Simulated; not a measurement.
## GaN: converging an optical spectrum

Aim: the cheapest settings that give the static response of GaN within 1 % of the best run.

Calculated with an electronic-structure code; DFT, PBE, plane-wave PAW, default files, scalar-relativistic, independent-particle optical response without local fields.

The database entry behind the starting cell differs from later determinations by our own check (about 0.3 % short, ideal inner coordinate), so it need not match the best structure at ambient conditions.

## Step 1: Set-up

Symmetry: P6_3mc, No. 186, hexagonal system. The conventional cell has a = 3.180 Å, b = 3.180 Å, c = 5.166 Å, α = 90.00°, β = 90.00°, γ = 120.00°. Nearest to Ga lie 4 N at 1.94 to 1.95 Å. N has 4 Ga at 1.94 to 1.95 Å nearest. Farther neighbours and most contacts between anions are not listed.

## Step 2: Ground state and bands

The self-consistent density comes first; it also tells whether there is a gap, which decides the occupations and the need for a Drude term.

Contents of input.yaml:

```yaml
crystal:
  lattice:
    - [3.18, 0.0, 0.0]
    - [-1.59, 2.753960784, 0.0]
    - [0.0, 0.0, 5.166]
  atoms:
    - { symbol: Ga, position: [0.6666666667, 0.3333333333, 0.5] }
    - { symbol: Ga, position: [0.3333333333, 0.6666666667, 0.0] }
    - { symbol: "N", position: [0.6666666667, 0.3333333333, 0.875] }
    - { symbol: "N", position: [0.3333333333, 0.6666666667, 0.375] }
kpoints:
  mp_grid: { grid: [8, 8, 5] }
  band_path:
    path:
      - [[0.0, 0.0, 0.0], [0.5, 0.0, 0.0], [0.33333333, 0.33333333, 0.0], [0.0, 0.0, 0.0], [0.0, 0.0, 0.5], [0.5, 0.0, 0.5], [0.33333333, 0.33333333, 0.5], [0.0, 0.0, 0.5]]
      - [[0.5, 0.0, 0.5], [0.5, 0.0, 0.0]]
      - [[0.33333333, 0.33333333, 0.0], [0.33333333, 0.33333333, 0.5]]
    npoints: 5
scf:
  occupations: { method: fermi_dirac, width: 0.05 }
  n_extra_bands: 8
hamiltonian:
  xc: pbe
  pseudopotentials: { kind: paw }
output:
  forces: true
  stress: true
  populations: true
  write_bands: true
```

Run with:

```console
dft run input.yaml --threads 4 --pin off --max-ram 8192MiB --backend cpu --events-out ev --progress --plain --runs-dir out
```

Output:

```text
[...]
Crystal: 4 atoms, lattice volume = 45.242 Å³
Basis set: ecut = 420 eV, 881 PW (Γ), exchange–correlation on 48×48×72 points (8 copies of the dense FFT grid, shifted against one another)
Bands: 26, of which v1, the nominal top of the filled ones, is band 18 counted from 1 (17 counted from 0)
[...]
Space group: P63mc (ITA 186), of the structure as read, at distance tolerance 3.6e-5 Å
k-points: 30 of 320 (time reversal used)
[...]
preconditioner: auto → Resta (q_TF=auto, 2.626 Å⁻¹)  ε∞=4.1  [insulator: Δε(μ)=1.958 eV  Ē_g=18.869 eV  σ=0.050 eV  W_gap=1.00  n_scr=22 (ndim 8)  ℏωp=33.1 eV  f_vac=0.008  D(μ)=0.00/eV (n_scr^D=0)  ε∞_Penn≈4.1]
[...]
SCF 1 converged in 6 iterations: F = -8335.796004 eV  dr2 = 1.32e-8
[...]
SCF converged after 6 iterations
Free energy (F): -8335.796004 eV
[...]
Fermi energy:    10.864224 eV
[...]
```

It took 1.7 s on 4 threads of Arm Neoverse V1, shared host; peak memory 0.37 GiB; 6.1 s of CPU time.

There is a gap, 1.96 eV on the path, so no carriers' term is needed. The cell is left with a pressure of 7.3 GPa and forces up to 0.14 eV/Å, as it stands unrelaxed at this level.

## Step 3: Spectrum

The spectrum is a sum over vertical transitions between filled and empty bands at the fixed density, so many empty bands are needed.

input.yaml, the sections that differ from step 2:

```yaml
kpoints:
  mp_grid: { grid: [8, 8, 5] }
scf:
  occupations: { method: fixed }
output:
  optics:
    e_range: [0, 15]
    de: 0.05
    sigma: 0.15
    nscf_kmesh: { grid: [12, 12, 7] }
    bands: { spectra_wanted_up_to: 15 }
# crystal, hamiltonian: as in step 2
```

Output:

```text
[...]
Crystal: 4 atoms, lattice volume = 45.242 Å³
Basis set: ecut = 420 eV, 881 PW (Γ)
Bands: 22, of which v1, the nominal top of the filled ones, is band 18 counted from 1 (17 counted from 0)
[...]
k-points: 30 of 320 (time reversal used)
[...]
SCF 1 converged in 9 iterations: F = -8335.795994 eV  dr2 = 2.37e-12
[...]
SCF converged after 9 iterations
Free energy (F): -8335.795994 eV
[...]
Fermi energy:    9.852163 eV
[...]
(head of the table of spectra)
# eps_inf(xx yy zz) = 5.880902 5.880902 5.998217
# eps_inf_bands = all
# eps_inf_summed_bands(xx yy zz) = 5.759668 5.759668 5.873322
# eps_inf_completed(xx yy zz) = 5.880902 5.880902 5.998217
# k_sum = mesh_cells
# eps2_relative_error = 0.0010
# eps_inf_relative_error = 0.0039
# f_sum_n_eff(xx yy zz) = 14.716562 14.716562 14.592009 of n_electrons = 36.000000
# f_sum_n_eff_momentum_only(xx yy zz) = 14.000918 14.000918 13.895157
# n_bands = 37
# n_bands_set_by = photon_energy
# valid_up_to_ev = 23.421505
# evaluated_top_ev = 45.050000
# all_electron_strengths = true
# band_completion = completed
# lanczos_steps = 7
# wanted_up_to_ev = 15.000000
# change_inside_cells = 0.0003 (estimated)
```

It took 22 s on 4 threads; peak memory 0.85 GiB; 86 s of CPU time.

The Im ε has structure finer than the step of the table below, so its rows give means over 0.25 eV, whole bins alone (the curve runs from 0 to 15 eV). Peaks (eV: height): E ∥ x or y 6.600: 8.10, 7.900: 8.84, 9.050: 7.20, 11.000: 7.29; E ∥ z 5.900: 9.44, 7.850: 8.44, 9.750: 6.33, 10.750: 10.5, 11.500: 8.95.

Table of Im ε by photon energy; means over each step:

```tsv
photon energy (eV)	E ∥ x or y	E ∥ z
1.50	3.5e-5	0
1.75	0.0196	0.00745
2.00	0.338	0.234
2.25	0.836	0.793
2.50	1.07	1.11
2.75	1.20	1.28
3.00	1.29	1.40
3.25	1.35	1.49
3.50	1.40	1.57
3.75	1.46	1.65
4.00	1.52	1.73
4.25	1.60	1.83
4.50	1.71	1.94
4.75	1.88	2.10
5.00	2.18	2.32
5.25	2.95	2.70
5.50	4.77	3.89
5.75	6.34	7.79
6.00	6.01	9.22
6.25	5.94	8.46
6.50	7.55	7.80
6.75	7.71	7.32
7.00	6.57	7.14
7.25	5.99	6.91
7.50	6.47	7.05
7.75	8.14	8.00
8.00	8.68	7.57
8.25	7.42	5.41
8.50	5.50	3.97
8.75	5.48	3.48
9.00	6.93	3.77
9.25	6.65	4.79
9.50	6.30	5.44
9.75	6.03	6.06
10.00	4.93	4.56
10.25	4.20	4.07
10.50	4.47	6.04
10.75	5.96	9.98
11.00	7.15	8.41
11.25	7.09	7.59
11.50	6.84	8.72
11.75	6.19	6.92
12.00	5.04	4.27
12.25	4.15	3.12
12.50	3.40	2.55
12.75	2.62	2.19
13.00	2.26	1.92
13.25	2.11	1.79
13.50	1.97	1.76
13.75	1.89	1.71
14.00	1.88	1.65
14.25	1.71	1.60
14.50	1.52	1.60
14.75	1.33	1.60
```

## Step 4: K-mesh of the sum at mesh points

A plain sum over mesh points converges slowly, because sharp features of the joint density of states are sampled at few places.

Changes to input.yaml since step 3:

```diff
@@ -22,3 +22,4 @@
     sigma: 0.15
-    nscf_kmesh: { grid: [12, 12, 7] }
+    nscf_kmesh: { grid: [5, 5, 3] }
+    kdotp_interpolation: "off"
     bands: { spectra_wanted_up_to: 15 }
```

The other runs of the series differ from it in this setting alone.

```tsv
k-mesh of the sum at mesh points	electronic dielectric constant ε∞, mean over x, y and z (by symmetry where fewer were run)	against the last (%)	curve against the last (%)	time	memory (GiB)
5×5×3	6.885	+16.30	59.0	2.7 s	0.34
7×7×4	6.163	+4.10	34.4	3.6 s	0.36
9×9×5	5.998	+1.32	21.7	4.5 s	0.39
12×12×7	5.935	+0.25	13.3	7.4 s	0.47
16×16×9	5.922	+0.04	9.1	13 s	0.63
21×21×12	5.92	+0.00	0.0	26 s	1
```

The curve's departure is the area between Im ε of a run and of the last, over the area under the last, as far as both reach. Times are for 4 threads of Arm Neoverse V1, shared host.

The Im ε, E ∥ x or y has structure finer than the step of the table below, so its rows give means over 0.5 eV, whole bins alone (the curve runs from 0 to 15 eV). Peaks (eV: height): 5×5×3 1.95: 12.1, 5.30: 13.0, 5.65: 12.4, 6.55: 13.2, 7.55: 19.6, 8.95: 9.61, 10.80: 13.7; 12×12×7 3.95: 2.61, 4.85: 3.49, 5.95: 7.23, 7.10: 7.86, 8.00: 9.29, 8.75: 7.63, 11.60: 7.31; 21×21×12 5.75: 6.54, 6.65: 8.33, 7.85: 9.18, 8.95: 7.53, 9.70: 6.91, 10.95: 7.37.

The runs together, line E ∥ x or y. Im ε, E ∥ x or y against photon energy; means over each step:

```tsv
photon energy (eV)	5×5×3	12×12×7	21×21×12
1.0	0	0	0
1.5	0.153	0.0114	0.00217
2.0	6.30	0.471	0.345
2.5	0.0263	1.09	1.05
3.0	0	1.39	1.26
3.5	0.213	1.03	1.42
4.0	4.98	1.94	1.59
4.5	0.791	1.31	1.77
5.0	2.85	2.53	2.19
5.5	9.97	4.37	4.73
6.0	3.97	6.51	5.99
6.5	7.20	7.01	7.45
7.0	3.22	7.11	6.58
7.5	15.9	6.18	6.56
8.0	5.20	8.50	8.61
8.5	3.03	6.06	5.51
9.0	7.39	6.77	6.89
9.5	5.55	5.74	6.24
10.0	2.73	4.87	5.05
10.5	5.11	5.27	4.55
11.0	9.10	6.64	6.97
11.5	4.57	7.01	6.81
12.0	6.10	4.90	5.09
12.5	4.36	3.32	3.39
13.0	2.53	2.40	2.24
13.5	1.97	1.96	1.99
14.0	1.39	1.80	1.87
14.5	1.38	1.56	1.49
```

From 12×12×7 on, the result stays within 1 % of the last run, at 28 % of its time. The curve still moves by 9 % between the last two runs.

## Step 5: K-mesh with k·p interpolation

Interpolation inside the mesh's cells should converge on much coarser meshes.

Changes to input.yaml since step 4:

```diff
@@ -22,4 +22,3 @@
     sigma: 0.15
-    nscf_kmesh: { grid: [5, 5, 3] }
-    kdotp_interpolation: "off"
+    nscf_kmesh: { grid: [6, 6, 3] }
     bands: { spectra_wanted_up_to: 15 }
```

The other runs of the series differ from it in this setting alone.

```tsv
k-mesh with k·p interpolation	electronic dielectric constant ε∞, mean over x, y and z (by symmetry where fewer were run)	against the last (%)	main peak (eV)	curve against the last (%)	time	memory (GiB)
6×6×3	5.919	-0.02	7.91	0.1	12 s	0.5
6×6×4	5.919	-0.01	7.91	0.1	15 s	0.52
9×9×5	5.919	-0.01	7.91	0.0	35 s	0.69
12×12×7	5.92	+0.00	7.91	0.1	22 s	0.85
18×18×9	5.92	+0.00	7.91	0.0	50 s	1.4
```

Times are for 4 threads of Arm Neoverse V1, shared host.

The Im ε, E ∥ x or y has structure finer than the step of the table below, so its rows give means over 0.5 eV, whole bins alone (the curve runs from 0 to 15 eV). Peaks (eV: height): 6×6×3 6.60: 8.10, 7.90: 8.84, 9.05: 7.21, 11.00: 7.29; 9×9×5 = 18×18×9 6.60: 8.11, 7.90: 8.86, 9.05: 7.21, 11.00: 7.29.

The runs together, line E ∥ x or y. The Im ε, E ∥ x or y by photon energy; means over each step:

```tsv
photon energy (eV)	6×6×3	9×9×5 = 18×18×9
1.5	5.7e-4	5.7e-4
2.0	0.365	0.365
2.5	1.06	1.06
3.0	1.28	1.28
3.5	1.40	1.40
4.0	1.52	1.52
4.5	1.72	1.72
5.0	2.22	2.23
5.5	4.77	4.77
6.0	6.04	6.04
6.5	7.30	7.31
7.0	6.65	6.65
7.5	6.65	6.64
8.0	8.48	8.48
8.5	5.75	5.75
9.0	6.64	6.65
9.5	6.32	6.32
10.0	4.98	4.99
10.5	4.64	4.64
11.0	6.94	6.94
11.5	6.81	6.81
12.0	5.09	5.09
12.5	3.38	3.38
13.0	2.28	2.28
13.5	1.97	1.97
14.0	1.86	1.86
14.5	1.52	1.52
```

Even the cheapest run, 6×6×3, lies within 1 % of the last. The whole curve is within 5 % from 6×6×3 on.

## Step 6: Number of bands

Each empty band adds transitions at higher energy and a little to the static response.

Changes to input.yaml since step 5:

```diff
@@ -22,3 +22,3 @@
     sigma: 0.15
-    nscf_kmesh: { grid: [6, 6, 3] }
-    bands: { spectra_wanted_up_to: 15 }
+    nscf_kmesh: { grid: [12, 12, 7] }
+    bands: { spectra_wanted_up_to: 6 }
```

The other runs of the series differ from it in this setting alone.

```tsv
number of bands	ε∞ from the summed bands alone	against the last (%)	time	memory (GiB)
26 bands	5.607	-4.53	17 s	0.71
31 bands	5.746	-2.18	20 s	0.82
37 bands	5.798	-1.29	22 s	0.85
51 bands	5.841	-0.55	30 s	0.95
71 bands	5.873	+0.00	44 s	1.1
```

Times are for 4 threads of Arm Neoverse V1, shared host.

The runs together, line E ∥ x or y. The Im ε, E ∥ x or y by photon energy; read off at these points:

```tsv
photon energy (eV)	26 bands	37 bands	71 bands
1.500	0	0	0
1.750	0.00690	0.00692	0.00680
2.000	0.322	0.323	0.323
2.250	0.852	0.853	0.853
2.500	1.08	1.08	1.08
2.750	1.20	1.20	1.20
3.000	1.29	1.29	1.29
3.250	1.35	1.35	1.35
3.500	1.40	1.40	1.40
3.750	1.46	1.46	1.46
4.000	1.52	1.52	1.52
4.250	1.60	1.60	1.60
4.500	1.71	1.71	1.71
4.750	1.88	1.88	1.88
5.000	2.16	2.16	2.16
5.250	2.88	2.88	2.88
5.500	4.73	4.73	4.73
5.750	6.49	6.49	6.49
6.000	6.01	6.01	6.01
6.250	5.79	5.79	5.79
6.500	7.70	7.70	7.70
6.600	8.10	8.10	8.10
6.750	7.76	7.76	7.76
7.000	6.53	6.52	6.52
7.250	5.94	5.94	5.94
7.500	6.38	6.38	6.38
7.750	8.24	8.24	8.24
8.000	8.73	8.73	8.73
```

From 51 bands on, the result stays within 1 % of the last run, at 68 % of its time. With the program's estimate for the higher bands added, the runs give 5.920 to 5.921, so the estimate removes most of this error.

## Step 7: Basis size

The basis has to describe filled and empty states alike.

Changes to input.yaml since step 6:

```diff
@@ -17,2 +17,4 @@
   pseudopotentials: { kind: paw }
+basis:
+  ecutwfc: 230.0
 output:
@@ -23,2 +25,2 @@
     nscf_kmesh: { grid: [12, 12, 7] }
-    bands: { spectra_wanted_up_to: 6 }
+    bands: { spectra_wanted_up_to: 15 }
```

The other runs of the series differ from it in this setting alone.

```tsv
basis size	electronic dielectric constant ε∞, mean over x, y and z (by symmetry where fewer were run)	against the last (%)	main peak (eV)	curve against the last (%)	time	memory (GiB)
230 eV	6.295	+6.36	7.91	9.2	16 s	0.77
290 eV	5.915	-0.06	7.91	1.1	18 s	0.81
360 eV	5.927	+0.14	7.91	0.2	20 s	0.83
420 eV	5.92	+0.02	7.91	0.0	22 s	0.85
520 eV	5.919	-0.00	7.91	0.0	26 s	0.92
670 eV	5.919	+0.00	7.91	0.0	32 s	1
```

Times are for 4 threads of Arm Neoverse V1, shared host.

From 290 eV on, the result stays within 1 % of the last run, at 56 % of its time. The whole curve is within 5 % from 290 eV on.

## Step 8: K-mesh of the static perturbation run

This series holds local fields and the functional's kernel, unlike the sums above. Perturbation theory needs no empty bands, but the field response converges with the mesh more slowly than the energy.

input.yaml, the sections that differ from step 7:

```yaml
kpoints:
  mp_grid: { grid: [5, 5, 3] }
dielectric:
  field_mesh: kpoints
# crystal, scf, hamiltonian: as in step 7
# basis: removed
# output: removed
```

The other runs of the series differ from it in this setting alone.

```tsv
k-mesh of the static perturbation run	electronic dielectric constant ε∞, mean over x, y and z (by symmetry where fewer were run)	against the last (%)	time	memory (GiB)
5×5×3	5.588	-3.31	4 s	0.38
6×6×3	5.651	-2.22	5.5 s	0.41
8×8×5	5.752	-0.47	15 s	0.61
11×11×6	5.78	+0.00	31 s	0.98
```

Times are for 4 threads of Arm Neoverse V1, shared host.

From 8×8×5 on, the result stays within 1 % of the last run, at 48 % of its time.

## Step 9: Results

| Item | Value |
| --- | --- |
| k-mesh of the sum at mesh points | 12×12×7 (5.935, 7.4 s) |
| k-mesh with k·p interpolation | 6×6×3 (5.919, 12 s) |
| number of bands | 51 bands (5.841, 30 s) |
| basis size | 290 eV (5.915, 18 s) |
| k-mesh of the static perturbation run | 8×8×5 (5.752, 15 s) |

Settings that hold the static response within 1 %: k-mesh of the sum at mesh points: 12×12×7; basis size: 290 eV; number of bands (summed bands alone): 51 bands; k-mesh of the static perturbation run: 8×8×5; k-mesh with k·p interpolation: 6×6×3. The static response is most sensitive to the k-mesh of the sum at mesh points, where the cheapest run is off by 16.3 %. For the whole curve within 5 %: k-mesh with k·p interpolation: 6×6×3; basis size: 290 eV. Converging each setting alone doesn't prove that they hold together. Convergence concerns the numerics only. In the base spectrum excitons and phonon-assisted transitions are missing, and so are local fields; PBE gaps are as a rule too small, which pulls the onset down and ε∞ up. In the base run ε includes the program's bounded estimate of what the bands above those summed add.

[Logs are printed without paths, hosts, clocks, repeated set-up lines and the standing remarks that a program may print on its own settings, such as how far it seeks lower states.]

[Hosts, paths, dates, database ids (printed as entryN), source tags and the programs' standing remarks are cut or masked in the printed files.]
